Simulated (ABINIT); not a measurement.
# Be2C (Fm-3m): refractive index against wavelength

The refractive index of Be2C (Fm-3m) below the direct gap (4.17 eV on the mesh) is read from one computed spectrum, n = √(Re ε).

It takes space group Fm-3m (No. 225, cubic). Conventional cell: a = 4.330 Å, b = 4.330 Å, c = 4.330 Å, α = 90.00°, β = 90.00°, γ = 90.00°. Around C on site a lie 8 Be at 1.87 Å. Be on site c is surrounded by 4 C at 1.87 Å.

Method: ABINIT 10.8.3, PBE, independent particles, k-mesh 12×12×12, Lorentzian half width 0.05 eV.

Launch of the response step: `optic optic.abi`. The run took 18 s, its band step included, on 4 threads of Intel(R) Xeon(R) Platinum 8488C (Sapphire Rapids) (shared host).

| wavelength (nm) | photon energy E (eV) | n |
| --- | --- | --- |
| 1310 | 0.946 | 2.6996 |
| 1064 | 1.165 | 2.7097 |
| 850 | 1.459 | ? |
| 700 | 1.771 | 2.7503 |
| 633 | 1.959 | 2.7671 |
| 532 | 2.331 | 2.8075 |
| 450 | 2.755 | 2.8675 |

In the single-oscillator model n² − 1 = E₀E_d/(E₀² − E²), so 1/(n² − 1) = E₀/E_d − E²/(E₀E_d) is linear in E².

Working, on the rows shown:

| x = E² (eV²) | y = 1/(n² − 1) |
| --- | --- |
| 0.895757 | 0.159037 |
| 1.35784 | 0.157667 |
| 3.13716 | 0.152343 |
| 3.83641 | 0.150221 |
| 5.43137 | 0.145305 |
| 7.59115 | 0.138455 |

Means: x̄ = 3.7083, ȳ = 0.1505. Σ(x − x̄)(y − ȳ) = -0.09766, Σ(x − x̄)² = 31.82. Slope = -0.09766 / 31.82 = -0.003069; intercept = ȳ − slope · x̄ = 0.16189. Turned back into n, the line misses the rows shown by at most 0.0012.

Problem. Predict the last column of the withheld row from the fit.

Solution. At x = 2.1276 the line gives y = 0.15536, that is 2.7271. The run gave 2.7269, so the interpolation is off by 0.00016, 0.1 % of the range in the table.

Refitted with all rows, the slope is -0.00307 and the intercept 0.16189. These give E₀ = √(intercept/−slope) = 7.26 eV and E_d = E₀/intercept = 44.9 eV; E₀ is 1.7 times the direct gap. The electronic limit at long wavelengths, without lattice vibrations, is n = √(1 + 1/intercept) = 2.679. The cell comes from an older database entry, whose edges can be off by a per cent or so. Excitons are left out and so are local fields; PBE gaps are as a rule too small. The values come from a sum over the points of one k-mesh and carry its error, which grows as the direct gap shrinks.
